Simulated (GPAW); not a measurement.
Two runs on Ca3BiN (Pm-3m).

```cif
data_structure
_symmetry_space_group_name_H-M 'P 1'
_symmetry_Int_Tables_number 1
_cell_length_a 4.8884
_cell_length_b 4.8884
_cell_length_c 4.8884
_cell_angle_alpha 90.000
_cell_angle_beta 90.000
_cell_angle_gamma 90.000
_cell_volume 116.82
loop_
_atom_site_label
_atom_site_type_symbol
_atom_site_fract_x
_atom_site_fract_y
_atom_site_fract_z
_atom_site_occupancy
Ca1 Ca 0.00000 0.50000 0.50000 1
Ca2 Ca 0.50000 0.00000 0.50000 1
Ca3 Ca 0.50000 0.50000 0.00000 1
Bi4 Bi 0.00000 0.00000 0.00000 1
N5 N 0.50000 0.50000 0.50000 1
```

The cell and positions come from the Crystallography Open Database and are kept as given unless a step says otherwise. Spin-orbit coupling is left out unless a run names it.

The first (GPAW, G0W0 on LDA, PAW, 2×2×2 mesh, 182 bands, screening to 78 eV, Godby-Needs plasmon pole) moved the gap on the mesh from 0.37 eV to 1.07 eV.

**Question.** What gap does the second give (GPAW, one-shot Hartree-Fock on LDA, PAW, 2×2×2 mesh, static)?

7.75 eV, that is +6.68 eV from the first. Without screening, exchange opens the gap far too much.

The 2×2×2 mesh is coarse for this cell, which bears on the long-range parts of exchange and screening.

Measured cost of this study's runs, whether or not they are used above (GPAW, Ca3BiN, 5 atoms, cutoff 600 eV), all on 4 MPI ranks of Intel Xeon Platinum 8175M at 2.50GHz (Skylake/Cascade Lake), shared host:

| run | level | k-mesh | bands | screening cutoff | frequencies | wall time |
| --- | --- | --- | --- | --- | --- | --- |
| SCF | LDA | 6×6×6 | – | – | – | 33 s |
| states at fixed density | LDA | 2×2×2 | 403 | – | – | 56 s |
| G0W0 | LDA | 2×2×2 | 182 | 78 eV | plasmon pole | 23 s |
| hybrid levels | Hartree-Fock on LDA | 2×2×2 | – | – | – | 4.4 s |

Each time is that of one step. Some steps read the files of earlier runs, which need not all be listed here.

[Paths, hosts, dates, memory and timing lines, banners, echoed tables and standing remarks are left out of the program output.]

[Logs are printed without paths, hosts, clocks, repeated set-up lines and the standing remarks that a program may print on its own settings, such as how far it seeks lower states.]

[Runs of the session that timed out or met a known fault of the program may be left out.]

[Hosts, paths, dates, database ids (printed as entryN), source tags and the programs' standing remarks are cut or masked in the printed files.]
